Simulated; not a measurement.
# LiF (Fm-3m): Al_Li, q = +2, part 2 of 2

Aim: the structure, spin and electronic states of Al_Li in LiF (Fm-3m) with charge +2. The model is a cell of 54 host atoms with 1 Li taken out and 1 Al put in.

Plane-wave PAW DFT, PBEsol; relaxation and single points of a defect supercell at fixed charge in a uniform background.

So far: Set-up; Relaxation, PBEsol.

## (3) Levels and charges at this geometry

Level of this step: plane-wave PAW DFT, PBEsol; single point of a charged defect supercell on the structure relaxed with PBEsol; PAW set soft_1.

The relaxed structure is kept and the sampling changed to a 2×2×2 shifted mesh. This run also reports how far each state near the gap is spread.

The sampling is now a 2×2×2 shifted mesh.

File qp2.point/input.yaml:

```yaml
crystal:
  checkpoint: "../qp2.relax.run"
  host: checkpoint
total_charge: 2
basis:
  ecutwfc: 420
  xc_grid: 2
hamiltonian:
  xc: pbesol
  pseudopotentials: { kind: paw, paw: { folder: soft_1 }, xc_functional: pbe }
kpoints:
  mp_grid: { grid: [2, 2, 2], shift: [0.5, 0.5, 0.5] }
scf:
  occupations: { method: fermi_dirac, width: 0.01 }
  max_iter: 60
output:
  forces: true
  eigenvalues: true
  charged_corrections:
    epsilon: 2.09
    static_epsilon: 9.46
    defect_position: [0.666667, 0.666667, 0.333333]
  eigenstates: { localisation: true }
  populations: true
  band_densities: [{ bands: [v1, v1] }, { bands: [c1, c1] }]
  write_density: true
  write_potential: true
  volumetric_format: npy
checkpoint:
  read: "../qp2.relax.run"
  write: "../qp2.point.run"
  compress: false
  write_wavefunctions: false
  write_every: 100000
```

Command:

```console
$ dft run input.yaml --threads 4 --pin off --max-ram 7536MiB --backend cpu --events-out ev --progress --plain --runs-dir out
```

Numbers of over 12 decimals in the logs are rounded to 6 here.

Output:

```text
[...]
crystal.checkpoint: the structure is that of <dir>, a `relax` run, at its step 6: its result, under pbesol at a charge of 2 e; 54 atoms read, 0 with a starting moment; crystal.structure_sha256 for this input is
[...]
Crystal: 54 atoms, lattice volume = 434.138 Å³
Basis set: ecut = 420 eV, 8441 PW (Γ), exchange–correlation on 120×120×120 points (8 copies of the dense FFT grid, shifted against one another)
Bands: 188, of which v1, the nominal top of the filled ones, is band 134 counted from 1 (133 counted from 0)
Symmetry: 1 space group operations
[...]
k-points: 4 of 8 (time reversal used)
[...]
SCF iter   6: F=-27510.134713 eV  HF=-27510.134713 eV  |F-HF|=3.86e-10  |Δ(HF+E_count)|=   9.92e-9  Δρ=1.64e-6  dr2=7.67e-9  ethr=3.73e-11  ⟨swp⟩=6.8  Hψ=3653  notcnv=0
SCF 1 converged in 6 iterations: F = -27510.134713 eV  dr2 = 7.67e-9
[...]
SCF converged after 6 iterations
Free energy (F): -27510.134713 eV
[...]
Internal energy: -27510.134713 eV  (E = F + TS)
E sigma→0 (E₀):  -27510.134713 eV
Fermi energy:    5.611741 eV
[...]
--- Forces (eV/Å), atoms counted from 1 ---
  atom   1  Li     0.00024536     0.00012538    -0.00402935
  atom   2  F      0.00087088     0.00019945    -0.00035607
  [... 6 atoms left out ...]
  atom   9  Li    -0.00024601     0.00015571    -0.00080455
  [... 18 atoms left out ...]
  atom  28  F     -0.00098632    -0.00128447    -0.02296267
  [... 3 atoms left out ...]
  atom  32  F     -0.00088420    -0.02339086    -0.00058142
  [... 1 atom left out ...]
  atom  34  F      0.02319464     0.00065995     0.00166317
  [... 9 atoms left out ...]
  atom  44  F     -0.02247724    -0.00118677    -0.00177213
  [... 1 atom left out ...]
  atom  46  F      0.00171704     0.02320239     0.00135113
  atom  47  Li     0.00000401    -0.00050784    -0.00016777
  [... 2 atoms left out ...]
  atom  50  F      0.00128558     0.00052897     0.02334688
  atom  51  Al    -0.00090634     0.00009302    -0.00013725
  [... 1 atom left out ...]
  atom  53  Li    -0.00258897    -0.00071999    -0.00242017
  [... 1 atom left out ...]
  max |Σ_I F_I| component: 6.71e-6 eV/Å
--- Charged-cell corrections in eV (Makov–Payne, q = +2.000 e, ε = 2.090 of the electrons, 9.460 with the ions) ---
[...]
E_corr1          = +5.256127  (monopole, q²α_M/2εL)
  F Makov-Payne    = n/a  (the rows are of the electrons' constant alone; dft place-levels tells what screens the charge)
[...]
--- Band table (eV) ---
[...]
[... further k-points left out ...]
--- Löwdin populations: 54 sites ---
  site symbol       q [e]
     0     Li      2.2080
     1      F      7.7129
  [... 6 atoms left out ...]
     8     Li      2.2025
  [... 18 atoms left out ...]
    27      F      7.5696
  [... 3 atoms left out ...]
    31      F      7.5696
  [... 1 atom left out ...]
    33      F      7.5696
  [... 9 atoms left out ...]
    43      F      7.5696
  [... 1 atom left out ...]
    45      F      7.5696
    46     Li      2.2025
  [... 2 atoms left out ...]
    49      F      7.5696
    50     Al      1.7006
  [... 1 atom left out ...]
    52     Li      2.2025
  [... 1 atom left out ...]
  spilling = 0.005721 (of n_electrons = 268.000000)
--- Band densities, each state counted as filled ---
  window                                       electrons  max residual (eV)  cut levels
  bands: [v1, v1]                               2.000000             1.3e-9           1
  bands: [c1, c1]                               2.000000             4.5e-4           0
```

Elapsed: 28 s, on 4 threads of Arm Neoverse V1, shared host; peak memory 1.7 GiB; 1.7 min of CPU time.

In the SCF lines HF is the Harris–Foulkes energy and dr2 the Hartree energy of the density residual, in eV; the loop may stop once dr2 is under the threshold and the program's other checks hold. Hψ counts applications of the Hamiltonian.

Under PBEsol at a 2×2×2 shifted mesh the largest force component on this structure is 0.02 eV/Å.

States next to the filling edge at the first k-point, on the run's own zero (eigenstates.tsv). The participation number counts the atoms that a state is spread over, of 54; bands count from 0.

```csv
spin,band,energy (eV),occupation,participation,largest share on,share
both,128,1.107,2.00,14.3,F54,0.12
both,129,1.145,2.00,18.1,F8,0.08
both,130,1.196,2.00,17.1,F2,0.10
both,131,1.196,2.00,17.1,F18,0.09
both,132,1.246,2.00,19.2,F52,0.08
both,133,1.246,2.00,19.2,F26,0.08
both,134,9.965,0.00,33.8,Al51,0.08
both,135,11.283,0.00,48.2,Al51,0.04
both,136,11.758,0.00,38.4,F34,0.06
both,137,11.758,0.00,38.4,F32,0.05
both,138,11.864,0.00,44.8,F6,0.05
```

Under PBEsol at the first k-point of a 2×2×2 shifted mesh, the highest filled state is spread over 19 of 54 atoms, and the lowest empty one, 8.72 eV above it, is spread over 34 of 54 atoms.

Löwdin populations of the atoms near the centre, and their excess over far atoms of the same element, which can also hold differences between inequivalent host sites (the log counts sites from 0):

```csv
atom,distance from the centre (Å),electrons,excess
Al51,0.01,1.701,-
F46,1.81,7.570,-0.144
F28,1.81,7.570,-0.144
F44,1.82,7.570,-0.144
F34,1.82,7.570,-0.144
F50,1.82,7.570,-0.144
F32,1.83,7.570,-0.144
Li47,2.94,2.202,-0.009
```

Smooth density of the highest filled band in the ac plane at fractional y = 0.667, through the centre, with atoms of Li and Al within 0.45 Å of it.

Ten steps, logarithmic in the rise over the least value, from '0' (-0.01 × 1e-3 Å⁻³) to '9' (1.93 × 1e-3 Å⁻³), each cell a mean:
```
312577645556665245567765
033689865567887434468986
454579975666898645558997
577557876887678647756887
689855655898656547987676
689974325899854447998765
478875314688765425787765
456654134566654344555554
455677653234432035567651
566789864223332124578985
577689975322344223468996
588768875332344323326887
589865664244223223333676
579975553244321113433456
457775451123321112333345
424444342212221111122123
344566425432221111123210
454688755543333111134422
565579865764333212223433
677568865887433223313333
689876765899743223442234
689986655799864312443223
568886554578875421233322
445665553355655521345542
```
Columns run along a (8.5 Å), rows up along c (8.5 Å). Atoms in or near the plane, at fractional coordinates: Li at (0.01, 0.98), Li at (0.01, 0.33), Li at (0.00, 0.66), Li at (0.33, 0.00), Li at (0.32, 0.33), Li at (0.32, 0.68), Li at (0.67, 0.99), Al at (0.67, 0.33), Li at (0.67, 0.68).

Smooth density of the lowest empty band in the ac plane at fractional y = 0.667, through the centre, with atoms of Li and Al within 0.45 Å of it.

Ten steps, logarithmic in the rise over the least value, from '_' (0.05 × 1e-2 Å⁻³) to '@' (4.02 × 1e-2 Å⁻³), each cell a mean:
```
****::..::::::::==::::----::..++##====++++++++--
--==::__..::::::::::::--::::..::==--::========--
::________..::::--------::::..______::--======--
::..________..::----------::........::----------
--::..________::----------::..____....::--------
::::::..____..::::========--..::......::----::::
::::::::..__++**====++++++==::****::::::----::--
==::::--::::--**++==********++++##==::------::==
==--::----------++++**********++++==--====----::
::::::----====++++**####****####****++++====----
----------==++++****################****++====--
----------==++++****####%%%%%%%%%%##******++====
--::::::----==++******##%%@@@@@@@@%%##******++==
::::....::::--==******##%%@@@@@@@@@@##******++--
==........__--==++**####%%@@@@@@@@@@@@%%####**--
##**..__..__++##****####%%@@@@%%%%@@@@@@%%##**++
++**::__....::++++++####%%@@@@@@%%@@@@@@%%####++
++--............::==**####%%@@@@@@@@@@@@%%####**
**==--::::::::::--==******##%%@@@@@@@@@@%%##****
**++==----::::----==++******##%%%%%%%%%%%%##****
**++==------------====++****##################**
**++==------::::----====++******####****######**
======------::::::----========++**************++
++--::------::====::--------::++++++********++++
```
Columns run along a (8.5 Å), rows up along c (8.5 Å). Atoms in or near the plane, at fractional coordinates: Li at (0.01, 0.98), Li at (0.01, 0.33), Li at (0.00, 0.66), Li at (0.33, 0.00), Li at (0.32, 0.33), Li at (0.32, 0.68), Li at (0.67, 0.99), Al at (0.67, 0.33), Li at (0.67, 0.68).

Valence density in the ac plane at fractional y = 0.667, through the centre, with atoms of Li and Al within 0.45 Å of it. It is the smooth field of the valence electrons, not physical close to the nuclei.

Values in e/Å³, 13 rows by 16 columns, each cell a mean:
```
4.1 1.1 0.1 0.1 0.3 2.6 1.2 0.1 0.1 0.1 2.7 2.9 0.1 0.1 0.1 0.6
0.1 0.1 0.1 0.1 0.1 0.1 0.1 0.1 0.1 0.1 0.1 0.1 0.1 0.1 0.1 0.1
0.1 0.1 0.1 0.1 0.1 0.1 0.1 0.1 0.1 0.1 0.1 0.1 0.1 0.1 0.1 0.1
1.5 0.1 0.1 0.1 2.1 3.0 0.2 0.1 0.1 0.4 3.6 1.3 0.1 0.1 0.1 1.9
4.7 0.5 0.1 0.1 1.0 3.9 0.7 0.1 0.1 0.1 2.6 2.8 0.1 0.1 0.1 1.9
0.3 0.1 0.1 0.1 0.1 0.1 0.1 0.1 0.2 0.2 0.1 0.1 0.1 0.1 0.1 0.1
0.1 0.1 0.1 0.1 0.1 0.1 0.1 0.2 0.2 0.2 0.2 0.2 0.2 0.1 0.1 0.1
0.6 0.1 0.1 0.1 0.7 0.5 0.1 0.2 0.2 0.2 0.1 0.2 0.2 0.1 0.1 0.6
5.8 1.0 0.1 0.1 2.4 5.5 0.6 0.1 0.2 0.2 0.1 0.1 0.2 0.2 0.1 1.6
1.0 0.5 0.1 0.1 0.2 1.0 0.4 0.1 0.2 0.2 0.2 0.1 0.2 0.2 0.2 0.1
0.1 0.1 0.1 0.1 0.1 0.1 0.1 0.1 0.1 0.2 0.2 0.2 0.2 0.2 0.2 0.1
0.1 0.1 0.1 0.1 0.2 0.1 0.1 0.1 0.1 0.1 0.1 0.1 0.2 0.1 0.1 0.1
3.1 0.3 0.1 0.1 1.5 4.7 0.7 0.1 0.1 0.4 3.5 1.2 0.1 0.1 0.1 1.6
```
Columns run along a (8.5 Å), rows up along c (8.5 Å). Atoms in or near the plane, at fractional coordinates: Li at (0.01, 0.98), Li at (0.01, 0.33), Li at (0.00, 0.66), Li at (0.33, 0.00), Li at (0.32, 0.33), Li at (0.32, 0.68), Li at (0.67, 0.99), Al at (0.67, 0.33), Li at (0.67, 0.68).

From the caveats of place-levels on the PBEsol run of this state at a 2×2×2 shifted mesh, each cut to its opening words:

- charge +2: it parts from the run at its places by a charge that spreads by about 1.9 Å along one vector (1.2 Å or more is wide), by its potential at epsilon 2.09, taken [...]
- charge +2: its alignment with the host at atomic sites is doubtful: the cell is too small to show whether the defect's potential has decayed: take a larger one

## (4) Results

```json
{
 "charge": "+2",
 "total moment": "none, the run has no spin polarisation",
 "energy gained in the first finished relaxation of this state as set up": "2.88 eV, from the randomly displaced start",
 "largest displacement from the ideal sites": "0.19 Å",
 "neighbours of Al51": "F 1.82, F 1.82, F 1.82, F 1.82, F 1.82, F 1.82 Å",
 "move of Al51 off its site": "0.00 Å",
 "highest filled state at the first k-point": "spread over 19 of 54 atoms",
 "lowest empty state at the first k-point": "8.72 eV above it, spread over 34 of 54 atoms"
}
```

In words: At charge +2 the cell relaxes by 2.88 eV from its start (a figure that depends in part on that start) in its first finished relaxation; after the last one (PBEsol) atoms stand up to 0.19 Å from the ideal sites; at the first k-point the highest filled state is spread over 19 of 54 atoms and the lowest empty one lies 8.72 eV above it. place-levels (PBEsol) holds charge +2 at 0 μB, and puts (+2/+1) at 7.41 eV (no change of the lowest state) above the valence top, with a gap of 9.06 eV. The energy fell by 2.881 eV from the randomly displaced start; against the sites as typed, F32 ends farthest off, by 0.19 Å, once the mean shift is taken out. Against a neutral run at the same places, place-levels reads the difference in charge as wide (1.91 Å where it is widest against the cell, wide from 1.20 Å); the carrier so read can be that of either run. Limits: the images are only 8.5 Å apart; PBEsol makes the gap too small and tends to spread out bound carriers.

[Logs are printed without paths, hosts, clocks, repeated set-up lines and the standing remarks that a program may print on its own settings, such as how far it seeks lower states.]

[Hosts, paths, dates, database ids (printed as entryN), source tags and the programs' standing remarks are cut or masked in the printed files.]

[A defect's name tells the site on which it was built; relaxed atoms can leave that site.]

[For some hosts the program warned that the k-mesh of the response run may be too coarse for force constants and the static dielectric constant; such warnings are not shown here.]
